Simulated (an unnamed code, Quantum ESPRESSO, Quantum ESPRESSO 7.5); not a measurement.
**Work function of Cr(110), 5 layers**

How much energy does it take to lift an electron out of Cr(110), 5 layers, and how far do the settings matter?

Method: plane-wave DFT, PBE, GBRV ultrasoft pseudopotentials (geometry and cross-check by the unnamed code with PAW datasets; geometry under PBE), in Quantum ESPRESSO 7.5.

The experiments to compare with:

For Cr (polycrystalline sample, no single face), “Anisotropic work function of elemental crystals” (2019, arxiv:1902.07811) quotes earlier work: work function, loosely compared (polycrystalline sample, no single face) 4.5 eV.

Report form: the programs' logs are mostly left out.

**1. The structure**

The cell holds 5 atoms: 5 Cr. Cell: a = 2.494 Å, b = 2.494 Å, c = 24.146 Å, α = 90.0°, β = 90.0°, γ = 70.5°. It derives from Cr. Vacuum lies along c.

This run has no spin polarisation, although Cr can carry a moment. A spin-polarised state was not tried and may lie lower.

**2. Relaxation with the unnamed code**

The geometry comes first, from a plane-wave PAW code, so that the later runs on this slab share one structure.

The input, input.yaml:

```yaml
crystal:
  lattice:
    - [2.0364675298, -1.44, 0.0]
    - [2.0364675298, 1.44, 0.0]
    - [0.0, 0.0, 24.1458701193]
  atoms:
    - { symbol: Cr, position: [0.0, 0.0, 0.3313195988] }
    - { symbol: Cr, position: [0.5, 0.5, 0.4156597994] }
    - { symbol: Cr, position: [0.0, 0.0, 0.5] }
    - { symbol: Cr, position: [0.5, 0.5, 0.5843402006] }
    - { symbol: Cr, position: [0.0, 0.0, 0.6686804012] }
kpoints:
  mp_grid: { grid: [12, 12, 1] }
hamiltonian:
  xc: pbe
scf:
  occupations: { method: fermi_dirac, width: 0.1 }
  convergence: { dr2_threshold: 1.0e-08 }
efield:
  axis: 3
  dipole_correction: true
  ramp_position: 0.97
  ramp_width: 0.04
relax:
  f_tol: 0.01
  constraints: [{ sites: [2] }]
output:
  write_potential: true
  write_density: true
  volumetric_format: npy
```

Started as:

```console
$ dft run input.yaml --threads 4 --pin off --max-ram 8192MiB --backend cpu --events-out ev --progress --plain --runs-dir out
```

The job ended after 34 s (4 threads of Arm Neoverse V2, shared host; peak memory 0.56 GiB; 2.2 min of CPU time).

Relaxation path:

```
step  energy less that of the first step (eV)  largest force component (eV/Å)
   1                                   0.0000                          0.7293
   2                                  -0.0933                          0.3525
   3                                  -0.1158                          0.0323
   4                                  -0.1159                          0.0139
   5                                  -0.1160                          0.0003
```

The atoms that moved most (Å):

```
atom     dx     dy      dz  length
 Cr1  0.000  0.000   0.166   0.166
 Cr5  0.000  0.000  -0.166   0.166
 Cr2  0.000  0.000   0.027   0.027
 Cr4  0.000  0.000  -0.027   0.027
```

The relaxation lowers the energy by 23 meV an atom. Held were the atoms numbered 3; the forces quoted are those on the free ones.

Read from the output:

* free energy: -16886.3773 eV
* energy at zero smearing: -16886.2977 eV
* smearing term TS: 0.1591 eV
* Fermi energy: 5.251 eV
* symmetry operations: 4
* work function of the upper face: 4.731 eV
* work function of the lower face: 4.731 eV
* dipole along the normal: -9.74e-6 e·Å

**3. SCF with pw.x**

The work function is the vacuum level less the Fermi level, so the run needs a vacuum wide enough for a flat potential.

Level of this step: plane-wave DFT, PBE, GBRV ultrasoft pseudopotentials (Quantum ESPRESSO 7.5).

The input, scf.in:

```
&control
  prefix = 'scf'
  outdir = './out'
  pseudo_dir = './pseudo'
  calculation = 'scf'
  tprnfor = .true.
/
&system
  ibrav = 0
  nat = 5
  ntyp = 1
  ecutwfc = 40
  ecutrho = 200
  occupations = 'smearing'
  smearing = 'mv'
  degauss = 0.02
/
&electrons
  conv_thr = 1e-07
  mixing_beta = 0.4
  electron_maxstep = 120
  mixing_mode = 'local-TF'
/
ATOMIC_SPECIES
  Cr  51.9961  cr_pbe_v1.5.uspp.F.UPF
CELL_PARAMETERS angstrom
  2.03646752980000 -1.44000000000000 0.00000000000000
  2.03646752980000 1.44000000000000 0.00000000000000
  0.00000000000000 0.00000000000000 24.14587011930000
ATOMIC_POSITIONS crystal
  Cr  0.000000000000 0.000000000000 0.338207510962
  Cr  0.500000000000 0.500000000000 0.416767185867
  Cr  0.000000000000 0.000000000000 0.500000000000
  Cr  0.500000000000 0.500000000000 0.583232846851
  Cr  0.000000000000 0.000000000000 0.661792531307
K_POINTS automatic
  12 12 1 0 0 0
```

Started as:

```console
$ OMP_NUM_THREADS=1 mpirun -n 4 pw.x -nk 4 -in scf.in > scf.out
```

This step gave:

| Property | Result |
| --- | --- |
| free energy | -11936.1635 eV |
| Fermi energy | 5.275 eV |

The run needed 17 iterations to bring the estimated error under 1e-07 Ry; the largest force on any atom, held or free, is 0.02 eV/Å.

**4. Potential by pp.x**

plot_num = 11 writes the bare and Hartree potential. It leaves out exchange and correlation, which fade slowly, so it flattens close to the surface.

The input, pot.in:

```
&inputpp
  prefix = 'scf'
  outdir = './out'
  filplot = 'pot.dat'
  plot_num = 11
/
```

Started as:

```console
$ OMP_NUM_THREADS=1 mpirun -n 4 pp.x -in pot.in > pot.out
```

Read from the output:

* work function of the upper face: 4.726 eV
* slope of the potential above: 5.06e-4 eV/Å
* upper vacuum line continued to the top atoms, over the Fermi level: 4.723 eV
* work function of the lower face: 4.726 eV
* slope of the potential below: -3.18e-4 eV/Å
* lower vacuum line continued to the bottom atoms, over the Fermi level: 4.724 eV

The potential energy, planar mean oscillates, so the rows of the table below give means over windows of 1.9 Å about each position, cut where the curve ends. Its maxima inside the range that stand out by 2 % of the span (Å: eV): 9.2: -3.41, 11.1: -2.23, 13.1: -2.23, 15.0: -3.41. Its minima: 8.2: -26.3, 10.1: -26.7, 12.1: -26.6, 14.1: -26.7, 16.0: -26.3.

Electrostatic potential energy of an electron; zero at the Fermi level. Table of potential energy, planar mean by z; means over each step:

```
z (Å)  potential energy, planar mean (eV)
 0.95                                4.73
 2.85                                4.73
 4.75                                4.69
 6.65                                1.76
 8.55                               -13.7
10.45                               -13.3
12.35                               -13.4
14.25                               -13.8
16.15                               -13.1
18.05                                3.91
19.95                                4.72
21.85                                4.73
23.75                                4.73
```

Electrostatic potential energy in the ca plane at fractional y = 0.000, with atoms of Cr within 0.2 Å of it. With pseudopotentials it is smooth inside the atoms' cores, unlike the true potential.

Values in eV, 5 rows by 16 columns, each cell a mean:
```
  5   4 -14 -75  -8   0 -19 -72  -5  -1 -27 -67  -2   4   5   5
  5   4  -2 -15  -2  -2  -4 -15  -1  -2  -5 -14   1   4   5   5
  5   4   1  -4  -1  -2  -1  -4   0  -2  -1  -4   2   4   5   5
  5   4  -6 -36  -4  -1  -9 -35  -3  -2 -12 -32   0   4   5   5
  5   3 -19 -93 -11   0 -26 -89  -7   0 -36 -83  -4   4   5   5
```
Columns run along c (16.0 Å, from fractional 0.21 to 0.87 of the cell; values clipped at the 3rd and 97th percentile), rows up along a (2.5 Å). Atoms in or near the plane, at fractional coordinates: Cr at (0.34, 0.00), Cr at (0.50, 0.00), Cr at (0.66, 0.00).

The vacuum is flat to 0.5 meV/Å, so its level is well defined. Inside the slab the curve depends on the local part of the pseudopotentials; only the vacuum level has a meaning of its own.

**5. Planar and running averages**

average.x takes the planar mean and smooths it over a window of one repeat.

The input, avg.in:

```
1
pot.dat
1.0
474
3
3.8483658930
```

Started as:

```console
$ OMP_NUM_THREADS=1 average.x < avg.in > avg.out
```

Numbers from this step:

- average.x's running mean inside the slab, on the run's own zero: -7.714 eV
- mean potential by an exact Fourier window inside the slab, on the run's own zero: -7.721 eV

Electrostatic potential energy of an electron; zero at the Fermi level; window 2.0365 Å. Potential energy against z:

```
z (Å)  planar mean (eV)  running mean (eV)
  0.0              4.73               4.73
  0.5              4.73               4.73
  1.0              4.73               4.73
  1.5              4.73               4.73
  2.0              4.73               4.73
  2.5              4.73               4.73
  3.0              4.73               4.73
  3.5              4.73               4.72
  4.0              4.72               4.72
  4.5              4.72               4.71
  5.0              4.70               4.66
  5.5              4.63               4.51
  6.0              4.41               4.04
  6.5              3.70               2.54
  7.0              1.47              -2.31
  7.5             -5.87              -9.43
  8.0             -23.9              -12.6
  8.5             -18.3              -13.4
  9.0             -3.80              -14.3
  9.5             -9.63              -14.0
 10.0             -26.3              -13.3
 10.5             -14.3              -13.1
 11.0             -2.37              -12.8
 11.5             -9.02              -12.9
 12.0             -26.0              -13.1
 12.5             -14.6              -13.0
 13.0             -2.42              -12.8
 13.5             -8.80              -13.0
 14.0             -26.0              -13.2
 14.5             -15.2              -13.7
 15.0             -3.37              -14.4
 15.5             -12.6              -13.7
 16.0             -26.3              -12.9
 16.5             -10.8              -10.8
 17.0             0.199              -4.48
 17.5              3.29               1.62
 18.0              4.28               3.76
 18.5              4.59               4.43
 19.0              4.68               4.63
 19.5              4.71               4.70
 20.0              4.72               4.72
 20.5              4.73               4.72
 21.0              4.73               4.73
 21.5              4.73               4.73
 22.0              4.73               4.73
 22.5              4.73               4.73
 23.0              4.73               4.73
 23.5              4.73               4.73
 24.0              4.73               4.73
```

Where the running mean is not flat inside, average.x's window, rounded to the grid, doesn't match the spacings there.

**6. Density by pp.x**

The density shows how far the electrons spill into the vacuum.

The input, rho.in:

```
&inputpp
  prefix = 'scf'
  outdir = './out'
  filplot = 'rho.dat'
  plot_num = 0
/
```

Started as:

```console
$ OMP_NUM_THREADS=1 mpirun -n 4 pp.x -in rho.in > rho.out
```

Numbers from this step:

```
electrons by integration : 70.00 e
```

The valence density, planar mean oscillates, so the rows of the table below give means over windows of 1.9 Å about each position, cut where the curve ends. Its maxima inside the range that stand out by 2 % of the span (Å: e/Å³): 8.3: 2.40, 10.1: 2.39, 12.1: 2.39, 14.1: 2.39, 15.9: 2.40. Its minima: 9.2: 0.385, 11.1: 0.330, 13.1: 0.330, 15.0: 0.385.

Mean over planes. Table of valence density, planar mean by z; means over each step:

```
z (Å)  valence density, planar mean (e/Å³)
 2.85                               1.2e-5
 4.75                              0.00106
 6.65                                0.102
 8.55                                 1.25
10.45                                 1.22
12.35                                 1.23
14.25                                 1.25
16.15                                 1.20
18.05                               0.0237
19.95                               2.9e-4
21.85                               3.2e-6
```

Valence density in the ca plane at fractional y = 0.000, with atoms of Cr within 0.2 Å of it. It is the smooth field of the valence electrons, not physical close to the nuclei.

Ten steps, logarithmic in the rise over the least value, from '0' (0 e/Å³) to '9' (13 e/Å³), each cell a mean:
```
00000025999522222369984222224799731000000000
00000013686322222247853222223577421000000000
00000012343222222233432222222344211000000000
00000012232222322223322223322233211000000000
00000012333222322223332222222333211000000000
00000013565322222235643222223465311000000000
00000015898422222369974222223799621000000000
00000026989522222379985222234899730000000000
```
Columns run along c (16.0 Å, from fractional 0.21 to 0.87 of the cell), rows up along a (2.5 Å). Atoms in or near the plane, at fractional coordinates: Cr at (0.34, 0.00), Cr at (0.50, 0.00), Cr at (0.66, 0.00).

The density integrates to 70.000 electrons, as the 70 of the input ask.

**7. Projected density of states**

Projections on atomic orbitals tell which layers and orbitals hold the states near the zero of energy.

The input, pdos.in:

```
&projwfc
  prefix = 'scf'
  outdir = './out'
  filpdos = 'pdos'
  Emin = -2.725
  Emax = 9.275
  DeltaE = 0.1
  ngauss = 0
  degauss = 0.01
/
```

Started as:

```console
$ OMP_NUM_THREADS=1 mpirun -n 4 projwfc.x -in pdos.in > pdos.out
```

Read from the output:

```
spilling of the projection : 0.0198
```

Projected DOS an atom over height of the atomic layer and energy from the Fermi level. Columns are the atomic layers from the bottom up.

Values in states/eV, 22 rows by 5 columns, each cell a mean:
```
1.71 1.68 1.72 1.68 1.71
1.56 0.91 1.04 0.91 1.56
1.09 0.56 0.70 0.56 1.09
1.75 0.58 0.70 0.58 1.75
1.97 0.93 1.10 0.93 1.97
1.96 1.43 1.89 1.43 1.96
1.50 1.58 1.58 1.58 1.50
1.43 2.03 1.94 2.03 1.43
0.91 1.21 1.32 1.21 0.91
0.90 0.98 0.75 0.98 0.90
1.10 1.63 1.06 1.63 1.10
0.65 1.29 1.17 1.29 0.65
0.38 0.80 0.86 0.80 0.38
0.21 0.31 0.35 0.31 0.21
0.15 0.21 0.24 0.21 0.15
0.07 0.13 0.11 0.13 0.07
0.08 0.19 0.14 0.19 0.08
0.05 0.11 0.07 0.11 0.05
0.03 0.09 0.10 0.09 0.03
0.01 0.04 0.06 0.04 0.01
0.01 0.05 0.06 0.05 0.01
0.00 0.00 0.00 0.00 0.00
```
Columns: height of the atomic layer (Å) from 8.17 to 16.0; rows upwards: energy from the Fermi level (eV) from -8.00 to 0.800.

The atomic orbitals miss 2.0 % of the occupied states; for empty states the projections can miss much more.

**8. Ground state: open boundaries by the effective screening medium**

The effective screening medium with bc1 puts vacuum on both sides and removes the images along the normal. The slab must sit about z = 0, symmetry is kept, and the .esm1 file holds the planar potential.

esm.in is the input of step 3 with these lines changed:

```diff
@@ -1,3 +1,3 @@
 &control
-  prefix = 'scf'
+  prefix = 'esm'
   outdir = './out'
@@ -16,2 +16,4 @@
   degauss = 0.02
+  assume_isolated = 'esm'
+  esm_bc = 'bc1'
 /
@@ -30,7 +32,7 @@
 ATOMIC_POSITIONS crystal
-  Cr  0.000000000000 0.000000000000 0.338207510962
-  Cr  0.500000000000 0.500000000000 0.416767185867
-  Cr  0.000000000000 0.000000000000 0.500000000000
-  Cr  0.500000000000 0.500000000000 0.583232846851
-  Cr  0.000000000000 0.000000000000 0.661792531307
+  Cr  0.000000000000 0.000000000000 -0.161792510172
+  Cr  0.500000000000 0.500000000000 -0.083232835268
+  Cr  0.000000000000 0.000000000000 -0.000000021134
+  Cr  0.500000000000 0.500000000000 0.083232825716
+  Cr  0.000000000000 0.000000000000 0.161792510172
 K_POINTS automatic
```

Started as:

```console
$ OMP_NUM_THREADS=1 mpirun -n 4 pw.x -nk 4 -in esm.in > esm.out
```

This step gave:

| Property | Result |
| --- | --- |
| Fermi energy | -4.726 eV |
| vacuum line at the lower end of the cell, over the Fermi level | 4.726 eV |
| vacuum line at the upper end of the cell, over the Fermi level | 4.726 eV |

The potential energy, planar mean oscillates, so the rows of the table below give means over windows of 1.9 Å about each position, cut where the curve ends. Its maxima inside the range that stand out by 2 % of the span (Å: eV): -2.9: -3.41, -1.0: -2.23, 1.0: -2.23, 2.9: -3.41. Its minima: -3.9: -26.4, -2.0: -26.7, 0.0: -26.6, 2.0: -26.7, 3.9: -26.3.

Electrostatic potential energy of an electron; zero at the Fermi level. Potential energy, planar mean against z; means over each step:

z (Å), potential energy, planar mean (eV) and a bar from the least value:
```
   -11.12        4.7 ##############################
    -9.22        4.7 ##############################
    -7.32        4.7 ##############################
    -5.42        1.7 #########################
    -3.52      -13.7 
    -1.62      -13.3 #
     0.28      -13.4 #
     2.18      -13.8 
     4.08      -13.1 #
     5.98        3.9 #############################
     7.88        4.7 ##############################
     9.78        4.7 ##############################
    11.68        4.7 ##############################
```

The vacuum levels are read from the outermost 0.7 Å of the cell on either side.

The run needed 28 iterations to bring the estimated error under 1e-07 Ry; the largest force on any atom, held or free, is 0.02 eV/Å.

The upper level is 4.726 eV against 4.726 eV from the periodic run.

**9. Ground state: PBEsol, PseudoDojo norm-conserving**

Next, another level on the same atoms.

Level of this step: plane-wave DFT, PBEsol, PseudoDojo norm-conserving pseudopotentials (Quantum ESPRESSO 7.5).

The input, dojo-pbesol.in:

```
&control
  prefix = 'dojo-pbesol'
  outdir = './out'
  pseudo_dir = './pseudo'
  calculation = 'scf'
  tprnfor = .true.
/
&system
  ibrav = 0
  nat = 5
  ntyp = 1
  ecutwfc = 86
  ecutrho = 344
  occupations = 'smearing'
  smearing = 'mv'
  degauss = 0.02
/
&electrons
  conv_thr = 1e-07
  mixing_beta = 0.4
  electron_maxstep = 120
  mixing_mode = 'local-TF'
/
ATOMIC_SPECIES
  Cr  51.9961  Cr.dojo-sr-pbesol-0.4.1-standard.upf
CELL_PARAMETERS angstrom
  2.03646752980000 -1.44000000000000 0.00000000000000
  2.03646752980000 1.44000000000000 0.00000000000000
  0.00000000000000 0.00000000000000 24.14587011930000
ATOMIC_POSITIONS crystal
  Cr  0.000000000000 0.000000000000 0.338207510962
  Cr  0.500000000000 0.500000000000 0.416767185867
  Cr  0.000000000000 0.000000000000 0.500000000000
  Cr  0.500000000000 0.500000000000 0.583232846851
  Cr  0.000000000000 0.000000000000 0.661792531307
K_POINTS automatic
  12 12 1 0 0 0
```

Started as:

```console
$ OMP_NUM_THREADS=1 mpirun -n 4 pw.x -nk 4 -in dojo-pbesol.in > dojo-pbesol.out
```

Read from the output:

```
free energy  : -12093.0557 eV
Fermi energy : 5.228 eV
```

**10. Potential by pp.x**

The input, dojo-pbesol.pot.in:

```
&inputpp
  prefix = 'dojo-pbesol'
  outdir = './out'
  filplot = 'dojo-pbesol.pot.dat'
  plot_num = 11
/
```

Started as:

```console
$ OMP_NUM_THREADS=1 mpirun -n 4 pp.x -in dojo-pbesol.pot.in > dojo-pbesol.pot.out
```

Numbers from this step:

* work function of the upper face: 4.830 eV
* slope of the potential above: 3.37e-4 eV/Å
* upper vacuum line continued to the top atoms, over the Fermi level: 4.828 eV
* work function of the lower face: 4.830 eV
* slope of the potential below: -1.80e-4 eV/Å
* lower vacuum line continued to the bottom atoms, over the Fermi level: 4.829 eV

The upper face goes from 4.726 eV (PBE, GBRV) to 4.830 eV, a change of +0.104 eV.

**11. SCF with pw.x: PBEsol, GBRV ultrasoft**

Level of this step: plane-wave DFT, PBEsol, GBRV ultrasoft pseudopotentials (Quantum ESPRESSO 7.5).

gbrv-pbesol.in is the input of step 9 with these lines changed:

```diff
@@ -1,3 +1,3 @@
 &control
-  prefix = 'dojo-pbesol'
+  prefix = 'gbrv-pbesol'
   outdir = './out'
@@ -11,4 +11,4 @@
   ntyp = 1
-  ecutwfc = 86
-  ecutrho = 344
+  ecutwfc = 40
+  ecutrho = 200
   occupations = 'smearing'
@@ -24,3 +24,3 @@
 ATOMIC_SPECIES
-  Cr  51.9961  Cr.dojo-sr-pbesol-0.4.1-standard.upf
+  Cr  51.9961  cr_pbesol_v1.5.uspp.F.UPF
 CELL_PARAMETERS angstrom
```

Started as:

```console
$ OMP_NUM_THREADS=1 mpirun -n 4 pw.x -nk 4 -in gbrv-pbesol.in > gbrv-pbesol.out
```

Numbers from this step:

* free energy: -11928.8410 eV
* Fermi energy: 5.153 eV

**12. Potential by pp.x**

The input, gbrv-pbesol.pot.in:

```
&inputpp
  prefix = 'gbrv-pbesol'
  outdir = './out'
  filplot = 'gbrv-pbesol.pot.dat'
  plot_num = 11
/
```

Started as:

```console
$ OMP_NUM_THREADS=1 mpirun -n 4 pp.x -in gbrv-pbesol.pot.in > gbrv-pbesol.pot.out
```

Numbers from this step:

```
work function of the upper face                                       : 4.829 eV
slope of the potential above                                          : 4.55e-4 eV/Å
upper vacuum line continued to the top atoms, over the Fermi level    : 4.827 eV
work function of the lower face                                       : 4.829 eV
slope of the potential below                                          : -2.79e-4 eV/Å
lower vacuum line continued to the bottom atoms, over the Fermi level : 4.828 eV
```

The upper face goes from 4.726 eV (PBE, GBRV) to 4.829 eV, a change of +0.103 eV.

(Part 1 of 2 ends here.)

[Logs are printed without paths, hosts, clocks, repeated set-up lines and the standing remarks that a program may print on its own settings, such as how far it seeks lower states.]

[Hosts, paths, dates, database ids (printed as entryN), source tags and the programs' standing remarks are cut or masked in the printed files.]

[Maps of the electrostatic potential energy from the unnamed code leave out the sawtooth potential of an applied field or a dipole correction, so their vacuum need not be flat; planar profiles and work functions include it.]
